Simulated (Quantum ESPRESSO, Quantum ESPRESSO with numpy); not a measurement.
## MgS (Niningerite): gap against imposed strain, fitted and tested on a withheld row

System: MgS (Niningerite), 1 Mg and 1 S in the cell. From the study “MgS (Niningerite) under biaxial strain, [111] free”.

Method: DFT LDA, scalar-relativistic, plane waves, GBRV ultrasoft pseudopotentials (Quantum ESPRESSO 7.5). Settings shared by all rows: cutoff 45 Ry, 6×6×6 k-mesh. Under compression the gap changes by -36 meV for each per cent of compression (line through 5 points, worst residual 4 meV). Under tension the gap changes by -130 meV for each per cent of tension (line through 5 points, worst residual 0 meV). The strain splits the valence top: the next level lies 78 meV below it at -0.5 % and 73 meV below it at +0.5 %. Without spin–orbit coupling, spacings that are not well above its splitting, and the hole masses, are not those of the real crystal. Semilocal functionals usually give gaps that are too small, and light masses that are too light along with them.

In-plane strain imposed, axis [111] free.

Results; the value marked ? is withheld:

```
imposed strain  gap (eV)
         -0.02         ?
        -0.015    2.5992
         -0.01    2.6191
        -0.005    2.6346
             0    2.6476
         0.005    2.5832
          0.01    2.5179
         0.015    2.4524
          0.02    2.3869
```

Choose a law, fit it, and give the withheld gap (imposed strain = -0.02).

**Law.** Strain of this kind splits degenerate edges, and another branch bounds the gap on each side of zero, so two straight lines meet in a kink at x = 0, where x is the imposed strain. In symbols, E_g = c0 + c1 min(x, 0) + c2 max(x, 0), with gap in eV.

**Fit.** Least squares on 8 rows gives c0 = 2.64906, c1 = 3.19955 and c2 = -13.1121.

```
imposed strain  computed      fit  computed − fit
        -0.015    2.5992  2.60107        -0.00187
         -0.01    2.6191  2.61706         0.00204
        -0.005    2.6346  2.63306         0.00154
             0    2.6476  2.64906        -0.00146
         0.005    2.5832  2.58350        -0.00030
          0.01    2.5179  2.51794        -0.00004
         0.015    2.4524  2.45238         0.00002
          0.02    2.3869  2.38682         0.00008
```

The gap moves by -32 meV for each per cent of compression and by -131 meV for each per cent of tension.

**Prediction.** At imposed strain = -0.02 the law predicts 2.58507 eV. The computed value is 2.5749 eV, 0.01017 below the prediction (0.4 % of it). The row lies beyond the fitted rows, so this is an extrapolation. The miss is 8.2 times the rms residual of the fit, 0.00124.

So the prediction fails: the law follows the fitted rows but not this one.

Wall times in the study that this comes from, which may hold more runs than are used here (Quantum ESPRESSO's pw.x, LDA, MgS, 2 atoms, cutoff 45 Ry), all on 4 MPI ranks of Arm Neoverse V1, shared host:

| run | k-mesh | dense mesh | runs | wall time |
| --- | --- | --- | --- | --- |
| SCF | 6×6×6 | – | 18 | 2.4 to 4 s each |
| cell relaxation | 6×6×6 | – | 1 | 9.9 s |
| states at fixed density | 16×16×16 | 16×16×16 | 1 | 11 s |
| bands at fixed density | – | – | 22 | 2.3 to 12 s each |
| states at fixed density | 12×12×12 | 12×12×12 | 8 | 14 s each |

Each time is that of one step. Some steps read the files of earlier runs, which need not all be listed here.

[Launcher and loader lines and one remark on files are left out of these logs.]

[Logs are printed without paths, hosts, clocks, repeated set-up lines and the standing remarks that a program may print on its own settings, such as how far it seeks lower states.]

[Hosts, paths, dates, database ids (printed as entryN), source tags and the programs' standing remarks are cut or masked in the printed files.]
